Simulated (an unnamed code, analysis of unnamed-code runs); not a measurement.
# Bi_Al in AlN (P6_3mc), charge +1, part 2 of 2

Aim: the structure, spin and electronic states of Bi_Al in AlN (P6_3mc) with charge +1. The model is a cell of 72 host atoms with 1 Al taken out and 1 Bi put in.

unnamed code; plane-wave PAW DFT, PBE; relaxation and single points of a defect supercell at fixed charge in a uniform background.

So far: The starting structure; Relaxation, PBE.

### 3. Single point

Level of this step: plane-wave PAW DFT, PBE; single point of a charged defect supercell on the structure relaxed with PBE; PAW set soft_1 (unnamed code).

Defect states can disperse in a cell of this size, so the energy is taken again at a 2×2×2 shifted mesh, on the relaxed structure. This run also reports how far each state near the gap is spread, and the spin density at the nuclei.

The sampling is now a 2×2×2 shifted mesh.

Contents of qp1_M1.point/input.yaml:

```yaml
crystal:
  checkpoint: "../qp1_M1.relax_smeared.run"
  host: checkpoint
total_charge: 1
basis:
  ecutwfc: 420
  xc_grid: 2
hamiltonian:
  xc: pbe
  pseudopotentials: { kind: paw, paw: { folder: soft_1 } }
kpoints:
  mp_grid: { grid: [2, 2, 2], shift: [0.5, 0.5, 0.5] }
magnetization:
  spin_polarized: true
  initial_magnetization: 1
  spin_locking: { lock_magnetization: hard }
scf:
  occupations: { method: fermi_dirac, width: 0.01 }
  max_iter: 80
output:
  forces: true
  eigenvalues: true
  charged_corrections:
    epsilon: [4.49, 4.49, 4.72]
    static_epsilon: [8.15, 8.15, 9.65]
    defect_position: [0.444444, 0.555556, 0.499618]
  eigenstates: { localisation: true }
  populations: true
  efg: {}
  band_densities: [{ bands: [v1, v1] }, { bands: [c1, c1] }]
  write_density: true
  write_potential: true
  volumetric_format: npy
checkpoint:
  read: "../qp1_M1.relax_smeared.run"
  write: "../qp1_M1.point.run"
  compress: false
  write_wavefunctions: false
  write_every: 100000
```

Started as:

```bash
$ dft run input.yaml --threads 4 --pin off --max-ram 7536MiB --backend cpu --events-out ev --progress --plain --runs-dir out
```

Numbers of over 12 decimals in the logs are rounded to 6 here.

The program printed:

```text
[...]
Warning: the atoms were moved onto the symmetric positions of the space group found under crystal.symmetry.tolerance 1.0e-5 (fractional; [...]
Warning: crystal.symmetry: narrowed to the stabiliser of the k-point mesh — unitary ops 6 → 2; [...]
Warning: checkpoint.read: the run can stay near the saved state's solution: 24 site(s) moved relative to the saved geometry (max |Δs| = 6.427e-6 fractional); [...]
crystal.checkpoint: the structure is that of <dir>, a `relax` run, at its step 6: its result, under pbe at a charge of 1 e; 72 atoms read, 0 with a starting moment; crystal.structure_sha256 for this input is
Bi: output.efg is read without spin–orbit coupling, which moves field gradients at and beside such atoms by some per cent and up to a factor of two; PAW files take it under magnetization.noncollinear and magnetization.spin_orbit
[...]
Crystal: 72 atoms, lattice volume = 766.132 Å³
Basis set: ecut = 420 eV, 14913 PW (Γ), exchange–correlation on 128×128×144 points (8 copies of the dense FFT grid, shifted against one another)
Bands: 222, of which v1, the nominal top of the filled ones, is band 150 counted from 1 (149 counted from 0)
Symmetry: 2 space group operations
k-points: 3 of 8 (time reversal used)
[...]
Starting moments: Σ|m| = 1 μB on 72 of 72 sites; this step starts from the density that it was given
[...]
iter 1 solved again at ethr=4.06e-5 eV; its pass at ethr=3.10e-3 eV (dr2=1.21e-1 eV) is discarded
[...]
SCF iter   9: F=-45137.189848 eV  HF=-45137.189848 eV  |F-HF|=1.75e-9  |Δ(HF+E_count)|=   1.83e-8  Δρ=2.98e-7 (↑2.98e-7 ↓2.94e-7)  dr2=2.65e-9  dr2_m=6.12e-12  M=1.000 μB ∫|m|=1.137 μB  ethr=8.98e-12  ⟨swp⟩=6.0  Hψ=5595  notcnv=0
SCF 1 converged in 9 iterations: F = -45137.189848 eV  dr2 = 2.65e-9
[...]
SCF converged after 9 iterations
Stability checked in part: among states of this total moment the steps that led to this state did not find it unstable. No probe was made; neither looks for a lower state of another moment (fixed_total_moment; see scf.lower_state_search)
Magnetization: 1.0000 μB (150.0000 up, 149.0000 down)
Absolute magnetization: 1.1311 μB (∫|ρ↑−ρ↓|, with the PAW one-centre terms)
[...]
Per-site moments (μB) at R_I (Å): [(0.000101589, 0.780572), (4.0056665671311846e-5, 0.766755), (-0.000483534, 0.782170), [... 69 left out ...]
Free energy (F): -45137.189848 eV
[...]
Internal energy: -45137.189848 eV  (E = F + TS)
E sigma→0 (E₀):  -45137.189848 eV
Fermi energy:    9.212596 (↑ 10.313205, ↓ 8.267783) eV
[...]
--- Forces (eV/Å), atoms counted from 1 ---
  atom   1  Al     0.00048769     0.01160515     0.06983953
  atom   2  Al     0.06105765     0.02399347     0.09782890
  [... 7 atoms left out ...]
  atom  10  Al     0.05513839     0.04594451     0.09986763
  atom  11  N     -0.15520603    -0.08578376    -0.07401908
  [... 22 atoms left out ...]
  atom  34  Bi    -0.00181697     0.00104903     0.07601166
  atom  35  N      0.16181639    -0.09342473    -0.07372420
  atom  36  N     -0.00113709     0.00065650    -0.07362134
  [... 3 atoms left out ...]
  atom  40  N     -0.00137764     0.00079538    -0.05847537
  [... 1 atom left out ...]
  atom  42  Al    -0.01221991    -0.07072350     0.09986763
  atom  43  N     -0.00331211     0.17730424    -0.07401908
  [... 14 atoms left out ...]
  atom  58  Al    -0.05508183     0.04687539     0.10049858
  [... 7 atoms left out ...]
  atom  66  Al     0.00974987    -0.06487421     0.09782890
  [... 6 atoms left out ...]
  max |Σ_I F_I| component: 1.03e-4 eV/Å
--- PAW observables at the nuclei: V_zz in 10²¹ V/m², potentials from the cell's mean, atoms counted from 1 ---
  [... 18 lines on atoms farther from the defect left out ...]
  atom  10  Al V_zz =    -1.129367   η = 0.2849   by run symmetry: allowed
            electrostatic potential = -1231.546851 V   contact ρ = 10126.451444 e/Å³   contact ρ_s (e/Å³): all electrons -0.023084, valence -0.023378
  atom  11  N  V_zz =    +3.771415   η = 0.0161   by run symmetry: allowed
[...]
atom  34  Bi V_zz =    +9.572274   η = 0.0346   by run symmetry: allowed
[...]
atom  35  N  V_zz =    +3.789476   η = 0.0123   by run symmetry: allowed
[...]
atom  36  N  V_zz =    +0.155659   η = 0.1063   by run symmetry: allowed
[...]
atom  40  N  V_zz =    +3.305697   η = 0.0050   by run symmetry: allowed
[...]
atom  42  Al V_zz =    -1.129367   η = 0.2849   by run symmetry: allowed
[...]
atom  43  N  V_zz =    +3.771415   η = 0.0161   by run symmetry: allowed
[...]
atom  58  Al V_zz =    -1.126097   η = 0.2949   by run symmetry: allowed
[...]
atom  66  Al V_zz =    -1.121824   η = 0.2954   by run symmetry: allowed
[...]
F Makov-Payne    = n/a  (the rows are of the electrons' constant alone; dft place-levels tells what screens the charge)
[...]
--- Band table (eV; the first three rows and the last of 6) ---
[...]
[... further k-points left out ...]
--- Löwdin populations: 72 sites ---
  site symbol       q [e]    m [muB]
     0     Al      1.9127     0.0004
     1     Al      1.9321    -0.0004
  [... 7 atoms left out ...]
     9     Al      1.9322    -0.0008
    10      N      5.9367     0.1824
  [... 22 atoms left out ...]
    33     Bi     13.5197     0.1235
    34      N      5.9364     0.1829
    35      N      6.0069    -0.0021
  [... 3 atoms left out ...]
    39      N      5.9376     0.2320
  [... 1 atom left out ...]
    41     Al      1.9322    -0.0008
    42      N      5.9367     0.1824
  [... 14 atoms left out ...]
    57     Al      1.9322    -0.0008
  [... 7 atoms left out ...]
    65     Al      1.9321    -0.0004
  [... 6 atoms left out ...]
  spilling = 0.007456 (of n_electrons = 299.000000)
--- Band densities, each state counted as filled ---
  window                                       electrons  max residual (eV)  cut levels
  bands: [v1, v1]                    1.000000 + 1.000000             6.4e-5           0
  bands: [c1, c1]                    1.000000 + 1.000000             7.3e-5           0
```

Run time: 80 s. Hardware: 4 threads of Arm Neoverse V2, shared host; peak memory 3.5 GiB.

Under PBE at a 2×2×2 shifted mesh the largest force component on this structure is 0.18 eV/Å, so it isn't at rest in these settings.

From eigenstates.tsv, first k-point; energies on the run's zero. The participation number counts the atoms that a state is spread over, of 72; bands count from 0.

| spin | band | energy (eV) | occupation | participation | largest share on | share |
| --- | --- | --- | --- | --- | --- | --- |
| down | 143 | 6.759 | 1.00 | 41.7 | N7 | 0.05 |
| down | 144 | 6.785 | 1.00 | 40.1 | N68 | 0.05 |
| down | 145 | 6.950 | 1.00 | 43.1 | N31 | 0.04 |
| down | 146 | 6.989 | 1.00 | 41.6 | N12 | 0.04 |
| down | 147 | 6.993 | 1.00 | 39.9 | N28 | 0.05 |
| down | 148 | 7.113 | 1.00 | 44.9 | N12 | 0.03 |
| down | 149 | 9.520 | 0.00 | 7.5 | N40 | 0.19 |
| down | 150 | 11.789 | 0.00 | 13.2 | Bi34 | 0.21 |
| down | 151 | 11.945 | 0.00 | 11.8 | Bi34 | 0.23 |
| down | 152 | 12.352 | 0.00 | 20.9 | Bi34 | 0.17 |
| down | 153 | 12.631 | 0.00 | 63.8 | N3 | 0.03 |
| up | 144 | 6.767 | 1.00 | 39.4 | N68 | 0.05 |
| up | 145 | 6.934 | 1.00 | 41.5 | N63 | 0.04 |
| up | 146 | 6.961 | 1.00 | 39.2 | N4 | 0.05 |
| up | 147 | 6.984 | 1.00 | 36.8 | N63 | 0.05 |
| up | 148 | 7.094 | 1.00 | 43.6 | N24 | 0.04 |
| up | 149 | 9.028 | 1.00 | 7.4 | N40 | 0.19 |
| up | 150 | 11.638 | 0.00 | 11.7 | Bi34 | 0.23 |
| up | 151 | 11.790 | 0.00 | 10.4 | Bi34 | 0.25 |
| up | 152 | 12.243 | 0.00 | 14.2 | Bi34 | 0.22 |
| up | 153 | 12.617 | 0.00 | 62.8 | N3 | 0.03 |
| up | 154 | 12.681 | 0.00 | 57.5 | Bi34 | 0.05 |

Under PBE at the first k-point of a 2×2×2 shifted mesh, the highest filled state is spin up, spread over 7 of 72 atoms, and the lowest empty one, 0.49 eV above it, is spin down, spread over 7 of 72 atoms.

Löwdin populations of the atoms near the centre, and their excess over far atoms of the same element, which can also hold differences between inequivalent host sites (the log counts sites from 0):

| atom | distance from the centre (Å) | electrons | excess |
| --- | --- | --- | --- |
| Bi34 | 0.03 | 13.520 | - |
| N43 | 2.15 | 5.937 | -0.075 |
| N35 | 2.15 | 5.936 | -0.075 |
| N11 | 2.16 | 5.937 | -0.075 |
| N40 | 2.27 | 5.938 | -0.074 |
| N36 | 3.07 | 6.007 | -0.005 |
| Al66 | 3.18 | 1.932 | 0.018 |
| Al42 | 3.19 | 1.932 | 0.018 |

The largest moments in the atoms' spheres: N40 0.18, N35 0.14, N11 0.14, N43 0.14, Bi34 0.08, N59 0.01 μB.

Isotropic hyperfine couplings from the contact spin densities (Fermi contact term with core polarisation, no dipolar part), the largest:

| atom | isotope | distance from the centre (Å) | contact spin density (e/Å³) | A (MHz) |
| --- | --- | --- | --- | --- |
| Bi34 | 209Bi | 0.03 | 169 | 18325.7 |
| N40 | 14N | 2.27 | 0.650 | 31.1 |
| N11 | 14N | 2.16 | 0.576 | 27.6 |
| N43 | 14N | 2.15 | 0.576 | 27.6 |
| N35 | 14N | 2.15 | 0.571 | 27.3 |
| Al37 | 27Al | 3.21 | -0.0407 | -7.0 |
| Al13 | 27Al | 3.21 | -0.0407 | -7.0 |
| Al45 | 27Al | 3.21 | -0.0407 | -7.0 |
| Al9 | 27Al | 3.21 | -0.0238 | -4.1 |
| Al41 | 27Al | 3.21 | -0.0238 | -4.1 |

Spin density in the ac plane at fractional y = 0.556, through the centre, with atoms of Al and N and Bi within 0.45 Å of it.

Values in e/Å³, 13 rows by 16 columns, each cell a mean:
```
 0.00  0.00  0.00  0.00  0.00  0.00  0.00  0.00  0.00  0.00  0.00  0.00  0.00  0.00  0.00  0.00
 0.00  0.00  0.00  0.00  0.00  0.00  0.01  0.01  0.00  0.00  0.00  0.00  0.00  0.00  0.00  0.00
 0.00  0.00  0.00  0.00  0.00  0.00  0.05  0.10  0.02  0.00  0.00  0.00  0.00  0.00  0.00  0.00
 0.00  0.00  0.00  0.00  0.00  0.00  0.09  0.24  0.02  0.00  0.00  0.00  0.00  0.00  0.00  0.00
 0.00  0.00  0.00  0.00  0.00  0.00  0.04  0.09  0.01  0.00  0.00  0.00  0.00  0.00  0.00  0.00
 0.00  0.00  0.00  0.00  0.00  0.01  0.02  0.01  0.02  0.01  0.00  0.00  0.00  0.00  0.00  0.00
 0.00  0.00  0.00  0.00  0.00  0.01  0.01 -0.01  0.02  0.00  0.00  0.00  0.00  0.00  0.00  0.00
 0.00  0.00  0.00  0.00  0.00  0.00  0.02  0.03  0.01  0.00  0.00  0.00  0.00  0.00  0.00  0.00
 0.00  0.00  0.00  0.00  0.00  0.00  0.00  0.00  0.00  0.00  0.00  0.00  0.00  0.00  0.00  0.00
 0.00  0.00  0.00  0.00  0.00  0.00  0.00  0.00  0.00  0.00  0.00  0.00  0.00  0.00  0.00  0.00
 0.00  0.00  0.00  0.00  0.00  0.00  0.00  0.00  0.00  0.00  0.00  0.00  0.00  0.00  0.00  0.00
 0.00  0.00  0.00  0.00  0.00  0.00  0.00  0.00  0.00  0.00  0.00  0.00  0.00  0.00  0.00  0.00
 0.00  0.00  0.00  0.00  0.00  0.00  0.00  0.00  0.00  0.00  0.00  0.00  0.00  0.00  0.00  0.00
```
Columns run along a (9.4 Å), rows up along c (10.0 Å). Atoms in or near the plane, at fractional coordinates: Al at (0.10, 0.50), N at (0.11, 0.19), Al at (0.11, 0.00), N at (0.11, 0.69), Bi at (0.44, 0.50), N at (0.44, 0.19), Al at (0.44, 0.00), N at (0.44, 0.73), Al at (0.78, 0.50), N at (0.78, 0.19), Al at (0.78, 0.00), N at (0.78, 0.69).

Electrostatic potential energy in the ac plane at fractional y = 0.556, through the centre, with atoms of Al and N and Bi within 0.45 Å of it. With pseudopotentials it is smooth inside the atoms' cores, unlike the true potential.

Ten even steps from '0' (-41 eV) to '9' (11 eV), each cell a mean:
```
87897799977987899878987899
97667899987667999987668999
99889999999889999999899999
99999999999999999999999999
99999988899889988899999988
89778987885127887898789877
86214888883005988873138878
95003899996348999971027999
98547999999889999996469999
98778999986457899998789999
86776899851002699976777899
77997799830000589868996899
77997799840001589977986899
97667999974225899987668999
99889999998778999999889999
99999999999999999999999999
99999998999999998999999988
89879987898779987898789877
86215887884016887883137878
95004998983015998972017999
98447999997558999996469999
98778999998778999998789999
87776899986777899977777999
77997799978997799878996899
```
Columns run along a (9.4 Å; values clipped at the 3rd and 97th percentile), rows up along c (10.0 Å). Atoms in or near the plane, at fractional coordinates: Al at (0.10, 0.50), N at (0.11, 0.19), Al at (0.11, 0.00), N at (0.11, 0.69), Bi at (0.44, 0.50), N at (0.44, 0.19), Al at (0.44, 0.00), N at (0.44, 0.73), Al at (0.78, 0.50), N at (0.78, 0.19), Al at (0.78, 0.00), N at (0.78, 0.69).

Valence density in the ac plane at fractional y = 0.556, through the centre, with atoms of Al and N and Bi within 0.45 Å of it. It is the smooth field of the valence electrons, not physical close to the nuclei.

Values in e/Å³, 13 rows by 16 columns, each cell a mean:
```
0.3 0.1 0.1 0.3 0.5 0.4 0.2 0.1 0.3 0.4 0.4 0.2 0.1 0.2 0.4 0.5
0.2 0.1 0.1 0.2 0.2 0.2 0.1 0.1 0.2 0.2 0.2 0.1 0.1 0.1 0.2 0.3
0.2 0.3 0.3 0.2 0.1 0.2 0.8 1.1 0.5 0.2 0.1 0.2 0.4 0.3 0.2 0.1
0.7 2.4 2.3 0.6 0.2 0.4 2.2 3.1 1.2 0.2 0.3 1.2 2.7 1.6 0.3 0.2
0.5 2.0 1.9 0.4 0.1 0.2 0.7 1.0 0.4 0.1 0.2 0.9 2.3 1.3 0.2 0.1
0.2 0.3 0.3 0.2 0.1 0.4 2.1 3.1 1.1 0.2 0.1 0.2 0.3 0.3 0.1 0.1
0.3 0.1 0.1 0.2 0.3 0.8 4.5 6.6 2.3 0.4 0.3 0.2 0.1 0.1 0.3 0.4
0.3 0.1 0.2 0.3 0.3 0.3 1.0 1.5 0.6 0.3 0.3 0.2 0.1 0.2 0.3 0.4
0.1 0.1 0.1 0.1 0.1 0.1 0.2 0.2 0.1 0.1 0.1 0.1 0.1 0.1 0.1 0.2
0.4 1.1 1.0 0.3 0.1 0.3 1.0 1.4 0.6 0.2 0.2 0.6 1.2 0.8 0.3 0.2
0.8 3.0 2.6 0.6 0.2 0.4 2.2 3.1 1.2 0.2 0.3 1.3 3.2 2.0 0.4 0.2
0.3 0.9 0.8 0.2 0.1 0.2 0.6 0.8 0.4 0.1 0.1 0.4 1.0 0.6 0.2 0.1
0.2 0.1 0.1 0.2 0.2 0.2 0.1 0.1 0.2 0.2 0.2 0.2 0.1 0.1 0.2 0.2
```
Columns run along a (9.4 Å), rows up along c (10.0 Å). Atoms in or near the plane, at fractional coordinates: Al at (0.10, 0.50), N at (0.11, 0.19), Al at (0.11, 0.00), N at (0.11, 0.69), Bi at (0.44, 0.50), N at (0.44, 0.19), Al at (0.44, 0.00), N at (0.44, 0.73), Al at (0.78, 0.50), N at (0.78, 0.19), Al at (0.78, 0.00), N at (0.78, 0.69).

From the caveats of place-levels on the PBE run of this state at a 2×2×2 shifted mesh, each cut to its opening words:

- charge +1 (1 μB): its sublattices stand up to 0.0063 Å off the host's, which by the two runs' forces adds about -0.01 eV to its energy against the host's, and moves the band [...]
- charge +1 (1 μB): its displacements don't fall off away from the defect: farther atoms stand 0.023 Å off the host's places

### 4. Outcome

```
charge                                                                 : +1
total moment                                                           : 1.00 μB, locked in the input
energy gained in the first finished relaxation of this state as set up : 6.33 eV, from the randomly displaced start
largest displacement from the ideal sites                              : 0.36 Å
neighbours of Bi34                                                     : N 2.16, N 2.16, N 2.16, N 2.24, N 3.10, Al 3.19, Al 3.19, Al 3.19, Al 3.19, Al 3.19, Al 3.19, Al 3.19, Al 3.19, Al 3.19 Å
correction by place-levels, image charge and alignment (PBE)           : 0.64 eV
move of Bi34 off its site                                              : 0.03 Å
highest filled state at the first k-point                              : spin up, spread over 7 of 72 atoms
lowest empty state at the first k-point                                : 0.49 eV above it, spin down, spread over 7 of 72 atoms
largest moment in an atom's sphere                                     : 0.18 μB on N40
```

In words: At charge +1 the cell relaxes by 6.33 eV from its start (a figure that depends in part on that start) in its first finished relaxation; after the last one (PBE) atoms stand up to 0.36 Å from the ideal sites; at the first k-point the highest filled state is spread over 7 of 72 atoms and the lowest empty one lies 0.49 eV above it. place-levels (PBE) holds charge +1 at 1 μB, and puts (+1/0) at 1.68 eV above the valence top, with a gap of 4.02 eV. The energy fell by 6.328 eV from the randomly displaced start; against the sites as typed, N40 ends farthest off, by 0.36 Å, once the mean shift is taken out. Against a neutral run at the same places, place-levels reads the difference in charge as narrow (1.17 Å where it is widest against the cell, wide from 1.41 Å); the carrier so read can be that of either run. Keep in mind: PBE makes the gap too small and tends to spread out bound carriers; spin–orbit coupling, which can matter with heavy atoms, is left out; force components of up to 0.18 eV/Å remain in a run at the final settings.

[Logs are printed without paths, hosts, clocks, repeated set-up lines and the standing remarks that a program may print on its own settings, such as how far it seeks lower states.]

[Hosts, paths, dates, database ids (printed as entryN), source tags and the programs' standing remarks are cut or masked in the printed files.]

[A defect's name tells the site on which it was built; relaxed atoms can leave that site.]

[For some hosts the program warned that the k-mesh of the response run may be too coarse for force constants and the static dielectric constant; such warnings are not shown here.]
